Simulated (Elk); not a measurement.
## CaS (Oldhamite): convergence and level of theory in optics

Aim: to see which settings the spectrum of CaS (Oldhamite) depends on, and what each costs. The cell comes from an older database entry, whose edges can differ from later determinations, mostly by under a per cent.

Method: DFT, LDA, all-electron APW+lo, Dirac cores, scalar-relativistic bands, independent-particle optical response without local fields, in Elk 11.2.3 (patched build).

The database entry behind the starting cell differs from later determinations by our own check (0.1 to 0.3 % short, probably kX units), so it need not match the best structure at ambient conditions.

### Step 1. Set-up

The structure is cubic, space group Fm-3m (No. 225). Conventional cell: a = 5.686 Å, b = 5.686 Å, c = 5.686 Å, α = 90.00°, β = 90.00°, γ = 90.00°. Ca has 6 S at 2.84 Å nearest. S has 6 Ca at 2.84 Å nearest. Farther neighbours and most contacts between anions are not listed.

Coordinates:

```cif
data_structure
_symmetry_space_group_name_H-M 'P 1'
_symmetry_Int_Tables_number 1
_cell_length_a 4.0206
_cell_length_b 4.0206
_cell_length_c 4.0206
_cell_angle_alpha 60.000
_cell_angle_beta 60.000
_cell_angle_gamma 60.000
_cell_volume 45.96
loop_
_atom_site_label
_atom_site_type_symbol
_atom_site_fract_x
_atom_site_fract_y
_atom_site_fract_z
_atom_site_occupancy
Ca1 Ca 0.00000 0.00000 0.00000 1
S2 S 0.50000 0.50000 0.50000 1
```

### Step 2. Ground state

First the ground state: is it a metal or has it a gap?

This step: DFT, LDA, all-electron APW+lo, Dirac cores, scalar-relativistic bands, ground state (Elk 11.2.3 (patched build)).

elk.in reads:

```
tasks
  0
  120

xctype
  3

nempty
  12

lorbcnd
  .true.

rgkmax
  7.0

swidth
  0.0018375

maxscl
  100

epsengy
  1e-05

sppath
  './'

avec
  0.000000000000 5.372491372311 5.372491372311
  5.372491372311 0.000000000000 5.372491372311
  5.372491372311 5.372491372311 0.000000000000

atoms
  2
  'Ca.in'
  1
  0.000000000000 0.000000000000 0.000000000000   0.000 0.000 0.000
  'S.in'
  1
  0.500000000000 0.500000000000 0.500000000000   0.000 0.000 0.000

ngridk
  10 10 10
```

On the command line:

```bash
$ OMP_NUM_THREADS=4 elk
```

Numbers of over 12 decimals in the logs are rounded to 6 here.

What it wrote:

```text
┌─────────────────────────┐
│ Elk code version 11.2.3 │
└─────────────────────────┘

All units are atomic (Hartree, Bohr, etc.)

┌─────────────────────────────────────────────────┐
│ Ground-state run starting from atomic densities │
└─────────────────────────────────────────────────┘

Lattice vectors :
   0.000000000       5.372491372       5.372491372
   5.372491372       0.000000000       5.372491372
   5.372491372       5.372491372       0.000000000

Reciprocal lattice vectors :
 -0.5847552720      0.5847552720      0.5847552720
[...]
Charges :
 core                        :    20.00000000
 valence                     :    16.00000000
 interstitial                :    3.252393658
 muffin-tins (core leakage)
  species : 1 (Ca)
   atom 1                    :    18.19093777     ( -0.3473987412E-05)
  species : 2 (S)
   atom 1                    :    14.55666857     (  0.6415901731E-04)
 total in muffin-tins        :    32.74760634
 total calculated charge     :    35.99999610
 total charge                :    36.00000000
 error                       :   0.3902020580E-05

┌──────────────────────────────┐
│ Self-consistent loop stopped │
└──────────────────────────────┘

Wrote STATE.OUT
[key lines of the parts left out:]
total energy                :     -1076.9433504816
```

Elapsed: 5.9 s, on 4 threads of Arm Neoverse V1, shared host; peak memory 0.06 GiB.

Read-outs, printed or worked out from the files:

- total energy: -1077 Ha
- Fermi energy: 4.318 eV
- DOS at the Fermi level: 2.00e-9 states/eV/cell
- gap on the k-mesh: 2.183 eV
- direct gap on the mesh: 3.003 eV

There is a gap, 2.18 eV on this mesh (points off the mesh can give less), so no carriers' term is needed.

### Step 3. Independent particles

The spectrum is a sum over vertical transitions between filled and empty bands at the fixed density, so many empty bands are needed.

This step: DFT, LDA, all-electron APW+lo, Dirac cores, scalar-relativistic bands, independent-particle optical response without local fields (Elk 11.2.3 (patched build)).

Changes to elk.in since step 2:

```diff
@@ -1,4 +1,6 @@
 tasks
-  0
-  120
+  121
+
+optcomp
+  1 1
 
@@ -17,9 +19,7 @@
 swidth
-  0.0018375
+  0.0055124
 
-maxscl
-  100
-
-epsengy
-  1e-05
+wplot
+  400 100 0
+  0.0 0.58799
```

On the command line:

```bash
$ OMP_NUM_THREADS=4 elk
```

What it wrote:

```text
┌─────────────────────────────────┐
│ Elk code version 11.2.3 started │
└─────────────────────────────────┘

┌────────────────────┐
│ Current task : 121 │
└────────────────────┘

Info(dielectric):
 dielectric tensor written to EPSILON_ij.OUT
 optical conductivity written to SIGMA_ij.OUT
 for components
  i = 1, j = 1

┌──────────────────┐
│ Elk code stopped │
└──────────────────┘
```

Wall time 0.99 s (4 threads); peak memory 0.03 GiB; 3.9 s of CPU time.

This step gave:

- electronic dielectric constant ε∞, mean over x, y and z (by symmetry where fewer were run): 5.484
- main peak of Im epsilon, first axis: 6.126 eV

The Im ε, E ∥ x has structure finer than the step of the table below, so its rows give means over 0.5 eV, whole bins alone (the curve runs from 0 to 16.0 eV). Peaks (eV: height): 5.52: 7.14, 6.12: 8.42, 7.00: 7.26.

Values under the direct gap are tails of Lorentzian lines. Im ε, E ∥ x against photon energy; means over each step:

```tsv
photon energy (eV)	Im ε, E ∥ x
0.5	0.0236
1.0	0.0512
1.5	0.0893
2.0	0.154
2.5	0.323
3.0	1.29
3.5	3.20
4.0	4.90
4.5	5.59
5.0	6.24
5.5	6.63
6.0	7.02
6.5	6.46
7.0	6.87
7.5	5.96
8.0	5.39
8.5	4.08
9.0	3.06
9.5	2.55
10.0	1.44
10.5	1.25
11.0	1.19
11.5	1.22
12.0	1.61
12.5	1.29
13.0	0.879
13.5	0.691
14.0	0.658
14.5	0.740
15.0	0.906
15.5	0.516
```

### Step 4. RPA with local fields

The induced potential is part of this response.

This step: DFT, LDA, all-electron APW+lo, Dirac cores, scalar-relativistic bands, RPA, optical limit (Elk 11.2.3 (patched build)).

Changes to elk.in since step 3:

```diff
@@ -1,3 +1,9 @@
 tasks
-  121
+  320
+
+fxctype
+  1
+
+gmaxrf
+  2.0
```

On the command line:

```bash
$ OMP_NUM_THREADS=4 elk
```

What it wrote:

```text
┌─────────────────────────────────┐
│ Elk code version 11.2.3 started │
└─────────────────────────────────┘

┌────────────────────┐
│ Current task : 320 │
└────────────────────┘

Info(tddftlr):
 Dielectric tensor written to EPSILON_TDDFT_ij.OUT
 Inverse written to EPSINV_TDDFT_ij.OUT
 Macroscopic part written to EPSM_TDDFT_ij.OUT
 for components
  i = 1, j = 1

 Faraday angle parameters Δδ and Δβ written to FARADAY.OUT
 MOKE Kerr angle written to KERR_TDDFT.OUT
 Magnetic linear dichroism (MLD) spectrum written to MLD.OUT

 Note that the q-vector is zero and therefore the head of the
 tensor is a 3 × 3 matrix and the wings are 3 × ngrf matrices

┌──────────────────┐
│ Elk code stopped │
└──────────────────┘
```

It took 2.3 min on 4 threads; peak memory 0.06 GiB; 8.6 min of CPU time.

Read-outs, printed or worked out from the files:

* electronic dielectric constant ε∞, mean over x, y and z (by symmetry where fewer were run): 4.727
* main peak of Im epsilon, first axis: 6.154 eV

The runs together. Table of Im ε by photon energy; read off at these points:

```tsv
photon energy (eV)	base run	RPA with local fields
0.00	0	-
0.50	0.0234	0.0183
1.00	0.0508	0.0395
1.50	0.0883	0.0684
2.00	0.151	0.117
2.50	0.303	0.231
3.00	1.33	1.00
3.50	3.28	2.40
4.00	4.85	3.63
4.50	5.62	4.41
5.00	6.34	5.03
5.50	7.06	5.55
5.56	7.13	5.70
6.00	7.21	5.35
6.12	8.42	6.42
6.16	8.32	6.49
6.50	6.50	5.21
7.00	7.26	5.47
7.50	5.53	4.65
8.00	5.53	4.84
8.50	3.88	4.14
9.00	2.79	2.75
9.50	2.59	3.00
10.00	1.29	1.75
10.50	1.33	1.41
11.00	1.24	1.45
11.50	1.22	1.01
12.00	1.62	1.26
12.16	1.72	1.43
12.50	1.22	1.42
13.00	0.851	1.08
13.50	0.676	0.709
14.00	0.654	0.612
14.50	0.713	0.426
15.00	0.936	0.710
15.50	0.490	0.560
```

ε∞ goes from 5.48 to 4.73 and the main peak goes from 6.13 to 6.15 eV, at 21 times the base run's time with the bands' step included (this step alone took 2.3 min, against 0.99 s).

### Step 5. Bootstrap kernel

A long-range kernel whose strength is iterated with ε.

This step: DFT, LDA, all-electron APW+lo, Dirac cores, scalar-relativistic bands, linear-response TDDFT with the bootstrap kernel, optical limit (Elk 11.2.3 (patched build)).

Changes to elk.in since step 4:

```diff
@@ -4,3 +4,3 @@
 fxctype
-  1
+  210
```

On the command line:

```bash
$ OMP_NUM_THREADS=4 elk
```

What it wrote:

```text
┌─────────────────────────────────┐
│ Elk code version 11.2.3 started │
└─────────────────────────────────┘

┌────────────────────┐
│ Current task : 320 │
└────────────────────┘
Info(tddftlr): done 10 bootstrap iterations
 head of matrix v⁻¹⸍² f_xc v⁻¹⸍² :   0.1525845122
  multiplied by -4π gives α :   -1.917433530

Info(tddftlr):
 Dielectric tensor written to EPSILON_TDDFT_ij.OUT
 Inverse written to EPSINV_TDDFT_ij.OUT
 Macroscopic part written to EPSM_TDDFT_ij.OUT
 for components
  i = 1, j = 1

 Faraday angle parameters Δδ and Δβ written to FARADAY.OUT
 MOKE Kerr angle written to KERR_TDDFT.OUT
 Magnetic linear dichroism (MLD) spectrum written to MLD.OUT

 Note that the q-vector is zero and therefore the head of the
 tensor is a 3 × 3 matrix and the wings are 3 × ngrf matrices

┌──────────────────┐
│ Elk code stopped │
└──────────────────┘
```

The job ended after 2.2 min (4 threads; peak memory 0.08 GiB).

Numbers from this step:

| Property | Result |
| --- | --- |
| electronic dielectric constant ε∞, mean over x, y and z (by symmetry where fewer were run) | 5.300 |
| main peak of Im epsilon, first axis | 6.101 eV |

The Im ε has structure finer than the step of the table below, so its rows give means over 0.5 eV, whole bins alone (the curve runs from 0.0400 to 16.0 eV). Peaks (eV: height): RPA with local fields 5.56: 5.70, 6.16: 6.49, 7.12: 5.60; bootstrap kernel 5.52: 6.62, 6.12: 7.11, 7.00: 5.66.

The runs together. Im ε against photon energy; means over each step:

```tsv
photon energy (eV)	RPA with local fields	bootstrap kernel
0.5	0.0184	0.0246
1.0	0.0398	0.0538
1.5	0.0692	0.0949
2.0	0.119	0.167
2.5	0.246	0.366
3.0	0.964	1.55
3.5	2.34	3.74
4.0	3.69	5.57
4.5	4.41	6.06
5.0	4.93	6.28
5.5	5.25	6.11
6.0	5.40	6.12
6.5	5.11	5.16
7.0	5.22	5.36
7.5	4.94	4.65
8.0	4.70	4.34
8.5	4.11	3.54
9.0	3.05	2.67
9.5	2.94	2.53
10.0	1.89	1.57
10.5	1.35	1.20
11.0	1.33	1.18
11.5	1.04	0.969
12.0	1.31	1.25
12.5	1.44	1.35
13.0	1.09	0.999
13.5	0.736	0.689
14.0	0.635	0.602
14.5	0.465	0.460
15.0	0.705	0.714
15.5	0.615	0.604
```

Against “RPA with local fields”: ε∞ goes from 4.73 to 5.30 and the main peak goes from 6.15 to 6.10 eV, at about the same cost with the bands' step included (this step alone took 2.2 min, against 2.3 min).

### Step 6. Ground state with PBE

The potential changes, so the ground state is converged anew from the last density.

This step: DFT, PBE, all-electron APW+lo, Dirac cores, scalar-relativistic bands, ground state (Elk 11.2.3 (patched build)).

Changes to elk.in since step 5:

```diff
@@ -1,15 +1,7 @@
 tasks
-  320
-
-fxctype
-  210
-
-gmaxrf
-  2.0
-
-optcomp
-  1 1
+  1
+  120
 
 xctype
-  3
+  20
 
@@ -25,7 +17,9 @@
 swidth
-  0.0055124
+  0.0018375
 
-wplot
-  400 100 0
-  0.0 0.58799
+maxscl
+  100
+
+epsengy
+  1e-05
```

On the command line:

```bash
$ OMP_NUM_THREADS=4 elk
```

What it wrote:

```text
ar             :     -172.41063270390
 electron-nuclear            :     -2238.6268258516
 Hartree                     :      310.03585239165
 Madelung                    :     -1289.7327547307
 xc potential                :     -78.825846484412
 exchange                    :     -60.342108455040
 correlation                 :     -1.448583
 electron entropic           :    -0.37429870971602E-11
 total energy                :     -1078.9449121310

Density of states at Fermi energy :   0.5448917708E-07
 (states/Hartree/unit cell)

[...]
Charges :
 core                        :    20.00000000
 valence                     :    16.00000000
 interstitial                :    3.227804107
 muffin-tins (core leakage)
  species : 1 (Ca)
   atom 1                    :    18.18207150     ( -0.1987690048E-06)
  species : 2 (S)
   atom 1                    :    14.59012440     (  0.7074662899E-04)
 total in muffin-tins        :    32.77219589
 total calculated charge     :    35.99998748
 total charge                :    36.00000000
 error                       :   0.1251926241E-04

┌──────────────────────────────┐
│ Self-consistent loop stopped │
└──────────────────────────────┘

Wrote STATE.OUT
[key lines of the parts left out:]
total energy                :     -1079.7521166836
```

Elapsed: 7.1 s, on 4 threads; peak memory 0.06 GiB; 22 s of CPU time.

This step gave:

| Quantity | Value |
| --- | --- |
| total energy | -1080 Ha |
| Fermi energy | 4.525 eV |
| gap on the k-mesh | 2.399 eV |
| direct gap on the mesh | 3.203 eV |

With PBE the gap on the mesh is 2.40 eV, against 2.18 eV in the first ground state.

### Step 7. Functional PBE

The cell stays as it is, so only the potential changes with the functional.

This step: DFT, PBE, all-electron APW+lo, Dirac cores, scalar-relativistic bands, independent-particle optical response without local fields (Elk 11.2.3 (patched build)).

Changes to elk.in since step 6:

```diff
@@ -1,4 +1,6 @@
 tasks
-  1
-  120
+  121
+
+optcomp
+  1 1
 
@@ -17,9 +19,7 @@
 swidth
-  0.0018375
+  0.0055124
 
-maxscl
-  100
-
-epsengy
-  1e-05
+wplot
+  400 100 0
+  0.0 0.58799
```

On the command line:

```bash
$ OMP_NUM_THREADS=4 elk
```

What it wrote:

```text
┌─────────────────────────────────┐
│ Elk code version 11.2.3 started │
└─────────────────────────────────┘

Info(readinput): the functional depends on the density's gradient
 muffin-tin radial points multiplied by    2.00000
 (not where nrmtscf is given)

┌────────────────────┐
│ Current task : 121 │
└────────────────────┘

Info(dielectric):
 dielectric tensor written to EPSILON_ij.OUT
 optical conductivity written to SIGMA_ij.OUT
 for components
  i = 1, j = 1

┌──────────────────┐
│ Elk code stopped │
└──────────────────┘
```

Wall time 1 s (4 threads); peak memory 0.03 GiB.

Read-outs, printed or worked out from the files:

```
electronic dielectric constant ε∞, mean over x, y and z (by symmetry where fewer were run) : 5.169
main peak of Im epsilon, first axis                                                        : 6.297 eV
```

The Im ε has structure finer than the step of the table below, so its rows give means over 0.5 eV, whole bins alone (the curve runs from 0 to 16.0 eV). Peaks (eV: height): base run 5.52: 7.14, 6.12: 8.42, 7.00: 7.26; functional PBE 5.72: 6.86, 6.28: 8.37, 7.20: 7.10.

The runs together. Im ε against photon energy; means over each step:

```tsv
photon energy (eV)	base run	functional PBE
0.5	0.0236	0.0197
1.0	0.0512	0.0423
1.5	0.0893	0.0722
2.0	0.154	0.119
2.5	0.323	0.218
3.0	1.29	0.687
3.5	3.20	2.32
4.0	4.90	3.96
4.5	5.59	4.99
5.0	6.24	5.70
5.5	6.63	6.48
6.0	7.02	6.17
6.5	6.46	7.04
7.0	6.87	6.30
7.5	5.96	6.30
8.0	5.39	5.45
8.5	4.08	4.53
9.0	3.06	3.10
9.5	2.55	2.80
10.0	1.44	1.73
10.5	1.25	1.25
11.0	1.19	1.27
11.5	1.22	1.13
12.0	1.61	1.54
12.5	1.29	1.46
13.0	0.879	1.03
13.5	0.691	0.744
14.0	0.658	0.722
14.5	0.740	0.733
15.0	0.906	0.941
15.5	0.516	0.525
```

ε∞ goes from 5.48 to 5.17 and the main peak goes from 6.13 to 6.30 eV, at about the same cost with the bands' step included (this step alone took 1 s, against 0.99 s).

### Step 8. Ground state with TB-mBJ

This step: DFT, mBJ, all-electron APW+lo, Dirac cores, scalar-relativistic bands, ground state (Elk 11.2.3 (patched build)).

Changes to elk.in since step 7:

```diff
@@ -1,9 +1,10 @@
 tasks
-  121
-
-optcomp
-  1 1
+  1
+  120
 
 xctype
-  20
+  100 208 12
+
+metagga
+  .true.
 
@@ -19,7 +20,9 @@
 swidth
-  0.0055124
+  0.0018375
 
-wplot
-  400 100 0
-  0.0 0.58799
+maxscl
+  100
+
+epsengy
+  1e-05
```

On the command line:

```bash
$ OMP_NUM_THREADS=4 elk
```

What it wrote:

```text
  310.51044278182
 Madelung                    :     -1291.7643929488
 xc potential                :     -82.076338698590
 exchange                    :      0.000000
 correlation                 :      0.000000
 electron entropic           :    -0.37566009860401E-11
 total energy                :     -1015.8968582016

Density of states at Fermi energy :   0.5441949904E-07
 (states/Hartree/unit cell)

Estimated indirect band gap :   0.8846108386E-01
 from k-point 1 to k-point 31
Estimated direct band gap   :   0.1179914661
 at k-point 31
[...]
valence                     :    16.00000000
 interstitial                :    3.134210166
 muffin-tins (core leakage)
  species : 1 (Ca)
   atom 1                    :    18.16337733     ( -0.6665603181E-08)
  species : 2 (S)
   atom 1                    :    14.70241251     (  0.6587437979E-04)
 total in muffin-tins        :    32.86578983
 total calculated charge     :    36.00001049
 total charge                :    36.00000000
 error                       :   0.1049414251E-04

Tran-Blaha '09 constant c :    1.262789994

┌──────────────────────────────┐
│ Self-consistent loop stopped │
└──────────────────────────────┘

Wrote STATE.OUT
[key lines of the parts left out:]
total energy                :     -1017.6546956706
```

The job ended after 35 s (4 threads; peak memory 0.14 GiB).

This step gave:

- Fermi energy: 4.473 eV
- gap on the k-mesh: 3.392 eV
- direct gap on the mesh: 4.117 eV

With TB-mBJ the gap on the mesh is 3.39 eV, against 2.18 eV in the first ground state.

### Step 9. Functional TB-mBJ

TB-mBJ opens gaps towards measured values at semilocal cost, and tends to narrow the bands.

This step: DFT, mBJ, all-electron APW+lo, Dirac cores, scalar-relativistic bands, independent-particle optical response without local fields (Elk 11.2.3 (patched build)).

Changes to elk.in since step 8:

```diff
@@ -1,4 +1,6 @@
 tasks
-  1
-  120
+  121
+
+optcomp
+  1 1
 
@@ -20,9 +22,7 @@
 swidth
-  0.0018375
+  0.0055124
 
-maxscl
-  100
-
-epsengy
-  1e-05
+wplot
+  400 100 0
+  0.0 0.58799
```

On the command line:

```bash
$ OMP_NUM_THREADS=4 elk
```

What it wrote:

```text
┌─────────────────────────────────┐
│ Elk code version 11.2.3 started │
└─────────────────────────────────┘

Info(readinput): parameters set by metagga option
 lmaxi : 2
 gmaxvr :    16.00000000
 nrmtscf :    3.000000000
 msmgmt : 4
 epspot :    1000000.000
 epsengy :   0.1000000000E-05
 rminall :   0.1000000000E-04

┌────────────────────┐
│ Current task : 121 │
└────────────────────┘

Info(dielectric):
 dielectric tensor written to EPSILON_ij.OUT
 optical conductivity written to SIGMA_ij.OUT
 for components
  i = 1, j = 1

┌──────────────────┐
│ Elk code stopped │
└──────────────────┘
```

Run time: 1.1 s. Hardware: 4 threads; peak memory 0.05 GiB; 4.4 s of CPU time.

Read-outs, printed or worked out from the files:

```
electronic dielectric constant ε∞, mean over x, y and z (by symmetry where fewer were run) : 4.180
main peak of Im epsilon, first axis                                                        : 7.104 eV
```

TB-mBJ gaps from this build of Elk lie 0.1 to 0.25 eV off published all-electron values in test cases.

The Im ε has structure finer than the step of the table below, so its rows give means over 0.5 eV, whole bins alone (the curve runs from 0 to 16.0 eV). Peaks (eV: height): base run 5.52: 7.14, 6.12: 8.42, 7.00: 7.26; functional TB-mBJ 6.44: 6.65, 7.12: 7.81, 7.84: 6.20.

The runs together. The Im ε by photon energy; means over each step:

```tsv
photon energy (eV)	base run	functional TB-mBJ
0.5	0.0236	0.0100
1.0	0.0512	0.0210
1.5	0.0893	0.0340
2.0	0.154	0.0509
2.5	0.323	0.0755
3.0	1.29	0.117
3.5	3.20	0.210
4.0	4.90	0.688
4.5	5.59	2.15
5.0	6.24	3.37
5.5	6.63	4.25
6.0	7.02	5.01
6.5	6.46	5.82
7.0	6.87	6.63
7.5	5.96	5.51
8.0	5.39	5.83
8.5	4.08	5.28
9.0	3.06	4.44
9.5	2.55	3.09
10.0	1.44	2.37
10.5	1.25	1.64
11.0	1.19	1.44
11.5	1.22	1.45
12.0	1.61	1.38
12.5	1.29	1.71
13.0	0.879	1.65
13.5	0.691	1.47
14.0	0.658	1.10
14.5	0.740	1.09
15.0	0.906	0.954
15.5	0.516	0.615
```

ε∞ goes from 5.48 to 4.18 and the main peak goes from 6.13 to 7.10 eV, at 5.2 times the base run's time with the bands' step included (this step alone took 1.1 s, against 0.99 s).

(Continued in part 2 of 2.)

[Machine, clock and banner lines and Python warnings are left out of the logs.]

[Logs are printed without paths, hosts, clocks, repeated set-up lines and the standing remarks that a program may print on its own settings, such as how far it seeks lower states.]

[Hosts, paths, dates, database ids (printed as entryN), source tags and the programs' standing remarks are cut or masked in the printed files.]
